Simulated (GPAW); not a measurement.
**Energy-loss spectra of CrO2 at finite momentum**

What would EELS show for CrO2 at finite q?

Main program and level: GPAW 26.7.0; DFT, PBE, plane-wave PAW (GPAW data sets), scalar-relativistic, RPA, finite momentum transfer.

**1. The structure**

Symmetry: P4_2/mnm, No. 136, tetragonal system. Conventional cell: a = 4.421 Å, b = 4.421 Å, c = 2.917 Å, α = 90.00°, β = 90.00°, γ = 90.00°. Cr has 6 O at 1.88 to 1.92 Å nearest. Nearest to O lie 3 Cr at 1.88 to 1.92 Å. Farther neighbours and most contacts between anions are not listed.

**2. Ground state**

First the ground state: is it a metal or has it a gap?

This step: DFT, PBE, plane-wave PAW (GPAW data sets), scalar-relativistic, ground state (GPAW 26.7.0).

Contents of gs.py:

```python
from ase import Atoms
from ase.dft.bandgap import bandgap
from gpaw import GPAW, PW, FermiDirac

atoms = Atoms(['Cr', 'Cr', 'O', 'O', 'O', 'O'],
              cell=[[4.421000000000, 0.000000000000, 0.000000000000],
                    [0.000000000000, 4.421000000000, 0.000000000000],
                    [0.000000000000, 0.000000000000, 2.917000000000]],
              scaled_positions=[[0.500000000000, 0.500000000000, 0.500000000000],
                                [0.000000000000, 0.000000000000, 0.000000000000],
                                [0.801000000000, 0.199000000000, 0.500000000000],
                                [0.699000000000, 0.699000000000, 0.000000000000],
                                [0.199000000000, 0.801000000000, 0.500000000000],
                                [0.301000000000, 0.301000000000, 0.000000000000]],
              pbc=[True, True, True])
atoms.set_initial_magnetic_moments([3.0, 3.0, 0.0, 0.0, 0.0, 0.0])
atoms.calc = GPAW(mode=PW(500), xc='PBE', kpts={'size': (5, 5, 8), 'gamma': True},
                  occupations=FermiDirac(0.05), maxiter=150, txt='gs.txt')
print('energy (eV)', atoms.get_potential_energy())
print('Fermi level (eV)', atoms.calc.get_fermi_level())
print('valence electrons', atoms.calc.get_number_of_electrons())
print('gap (eV)', bandgap(atoms.calc, output=None)[0])
print('direct gap (eV)', bandgap(atoms.calc, direct=True, output=None)[0])
print('moments', atoms.get_magnetic_moments().round(3).tolist())
atoms.calc.write('gs.gpw')
```

The run is started by

```bash
OMP_NUM_THREADS=1 python gs.py
```

Numbers of over 12 decimals in the logs are rounded to 6 here.

The program printed:

```text
__  _  _
 | _ |_)|_||  |
 |__||  | ||/\| - 26.7.0

Versions:
  Python: 3.12.14
  ASE:    3.29.0
  Numpy:  2.5.5
  Scipy:  1.18.1
  Libxc:  7.0.0

Input parameters:
  mode=PW(ecut=500.0),
  kpts=MonkhorstPack(size=(5, 5, 8), gamma=True),
  maxiter=150,
  occupations=Occupations(name='fermi-dirac', width=0.05, fixmagmom=False),
  xc=XC(name='PBE')

Diagonalizing LCAO Hamiltonian
Converting LCAO to pw mode
[...]
|         25 |        11.258 |     0.000 |        12.440 |     0.000 |
|        ... |               |           |               |           |
|         29 |        15.047 |     0.000 |        17.190 |     0.000 |

No gap
No difference between direct/indirect transitions

--- standard output ---
energy (eV) -48.719699
Fermi level (eV) 6.498510
valence electrons 36.0
gap (eV) 0.0
direct gap (eV) 0.0
moments [2.06, 2.06, -0.059, -0.059, -0.059, -0.059]
[key lines of the parts left out:]
Converged in 13 steps
Free energy:     -48.726580
dipole moment: (-11.076558, -11.076558, -23.727522)  # |e|*Ang
```

The job ended after 76 s (1 thread of Arm Neoverse V2, shared host; peak memory 0.23 GiB).

Numbers from this step:

- energy: -48.72 eV
- Fermi energy: 6.499 eV
- electrons: 36
- site moments: 2.06, 2.06, -0.059, -0.059, -0.059, -0.059 μB

There are states at the Fermi level within the smearing, so the occupations stay smeared.

**3. Bands for the response**

The response needs many more empty bands than the density does.

This step: DFT, PBE, plane-wave PAW (GPAW data sets), scalar-relativistic, bands at fixed density (GPAW 26.7.0).

Contents of nscf.py:

```python
from ase.dft.bandgap import bandgap
from gpaw import GPAW, FermiDirac

calc = GPAW('gs.gpw').fixed_density(kpts={'size': (8, 8, 12), 'gamma': True}, nbands=45, convergence={'bands': 39},
                                    occupations=FermiDirac(0.05), txt='nscf.txt')
print('gap (eV)', bandgap(calc, output=None)[0])
print('direct gap (eV)', bandgap(calc, direct=True, output=None)[0])
print('top band over the Fermi level (eV)', min(calc.get_eigenvalues(kpt=k)[38] for k in range(len(calc.get_ibz_k_points()))) - calc.get_fermi_level())
calc.write('full.gpw', mode='all')
```

The run is started by

```bash
OMP_NUM_THREADS=1 python nscf.py
```

The program printed:

```text
Diagonalizing LCAO Hamiltonian
Converting LCAO to pw mode
convergence criteria:
- Maximum integral of absolute [eigenst]ate change: 4e-08 eV^2 / valence electron
maximum number of iterations: 150

SCF iterations
|iter     |      energy | eigst |  dens |  magmom |
|iter:   1||             | +2.58 |       |  +4.0000|
|iter:   2||             | +1.57 |       |  +4.0000|
|iter:   3||             | +1.45 |       |  +4.0000|
[...]
|iter:  36||             | -6.94 |       |  +4.0000|
|iter:  37||             | -7.17 |       |  +4.0000|
|iter:  38||             | -7.43c|       |  +4.0000|
SCF steps: 38
  __  _  _
 | _ |_)|_||  |
 |__||  | ||/\| - 26.7.0

Versions:
  Python: 3.12.14
  ASE:    3.29.0
  Numpy:  2.5.5
  Scipy:  1.18.1
  Libxc:  7.0.0

Input parameters:
  mode=PW(ecut=500.0),
  convergence={'bands': 39},
  gpts=array([24, 24, 16]),
  kpts=MonkhorstPack(size=(8, 8, 12), gamma=True),
  maxiter=150,
  nbands=45,
  occupations=Occupations(name='fermi-dirac', width=0.05, fixmagmom=False),
  parallel={},
  xc=XC(name='PBE')

--- standard output ---
gap (eV) 0.0
direct gap (eV) 0.0
top band over the Fermi level (eV) 15.855890
```

It took 11 min on 1 thread; peak memory 0.55 GiB.

**4. Loss at finite momentum**

The inverse dielectric function at finite momentum is what electrons and inelastic X-rays measure.

This step: DFT, PBE, plane-wave PAW (GPAW data sets), scalar-relativistic, RPA, finite momentum transfer (GPAW 26.7.0).

Contents of eels.py:

```python
import numpy as np
from gpaw.response.df import DielectricFunction

df = DielectricFunction('full.gpw', frequencies={'type': 'nonlinear', 'domega0': 0.03, 'omega2': 8},
                        ecut=30,
                        eta=0.1,
                        nbands=39,
                        txt='df.txt')
for i, q_c in enumerate([[0.1250000000, 0.1250000000, 0.0000000000], [0.2500000000, 0.2500000000, 0.0000000000], [0.3750000000, 0.3750000000, 0.0000000000], [0.5000000000, 0.5000000000, 0.0000000000]]):
    df.get_eels_spectrum(xc='RPA', q_c=np.array(q_c), filename=f'eels_{i}.csv')
```

The run is started by

```bash
OMP_NUM_THREADS=1 python eels.py
```

The program printed:

```text
Using integrator: PointIntegrator
NonLinearFrequencyDescriptor(from 0.000 to 36.247 eV, 421 points)
Nonperiodic BCs:  [False False False]
Using integrator: PointIntegrator
NonLinearFrequencyDescriptor(from 0.000 to 36.247 eV, 421 points)
Nonperiodic BCs:  [False False False]
Using integrator: PointIntegrator

Calculating chi0 body with:
    Ground state adapter containing:
    Number of spins: 2
    Number of kpoints: 768
    Number of irreducible kpoints: 147
    Number of completely occupied states: 16
    Number of partially occupied states: 22

    Linear response parametrization:
    q_c: [0.125, 0.125, 0.0]
    Number of frequency points: 421
    Planewave cutoff: 30.0
    Number of bands: 39
    Number of planewaves: 23
    Broadening (eta): 0.1

Integrating chi0 body.

Symmetries of q_c:
    Direct symmetries (Uq -> q): 4
    Indirect symmetries (TUq -> q): 0
In total 4 allowed symmetries.

252 groups of equivalent kpoints. 67.1875% reduction.

Integral kind: spectral function
```

Wall time 2 min (1 thread); peak memory 0.27 GiB.

This step gave:

```
centre of weight of the strongest loss peak in the window : 10.69 eV
```

The loss function −Im 1/ε(q,E) has structure finer than the step of the table below, so its rows give means over 1 eV, whole bins alone (the curve runs from 0 to 15.8 eV). Peaks (eV: height): q = 0.25 Å⁻¹ 10.9: 1.32; q = 0.50 Å⁻¹ 11.0: 1.05, 13.8: 0.653; q = 0.75 Å⁻¹ 10.9: 0.869, 14.0: 0.694; q = 1.00 Å⁻¹ 5.2: 0.229, 11.3: 0.677, 14.0: 0.678, 15.2: 0.602.

The momentum lies along (0.71, 0.71, 0.00); shown as far as the bands summed reach, 16 eV; sum at mesh points, not converged in k. Loss function −Im 1/ε(q,E) against energy loss; means over each step:

```
energy loss (eV)  q = 0.25 Å⁻¹  q = 0.50 Å⁻¹  q = 0.75 Å⁻¹  q = 1.00 Å⁻¹
               1        0.0661        0.0422        0.0410        0.0387
               2        0.0827         0.102        0.0907        0.0729
               3        0.0851        0.0834        0.0868        0.0808
               4         0.135         0.157         0.159         0.150
               5         0.148         0.166         0.203         0.211
               6         0.175         0.189         0.181         0.164
               7         0.197         0.204         0.186         0.165
               8         0.246         0.225         0.210         0.186
               9         0.438         0.344         0.294         0.260
              10         0.881         0.693         0.498         0.374
              11          1.09         0.930         0.792         0.616
              12         0.509         0.503         0.479         0.453
              13         0.460         0.471         0.424         0.424
              14         0.440         0.584         0.610         0.609
              15         0.456         0.488         0.519         0.554
```

**5. Summary of results**

| Quantity | Value |
| --- | --- |
| centre of weight of the strongest loss peak in the window (loss at finite momentum, q = 0.25 per Å) | 10.7 eV |

In words: At q = 0.25 Å⁻¹ the loss function has distinct maxima near 1.5 eV, 10.9 eV and 13.2 eV. Heights and fine structure depend on the k-mesh and the broadening typed. The window ends at 16 eV, and stronger loss can lie above it. 

[Machine, clock and banner lines and Python warnings are left out of the logs.]

[Logs are printed without paths, hosts, clocks, repeated set-up lines and the standing remarks that a program may print on its own settings, such as how far it seeks lower states.]

[Hosts, paths, dates, database ids (printed as entryN), source tags and the programs' standing remarks are cut or masked in the printed files.]
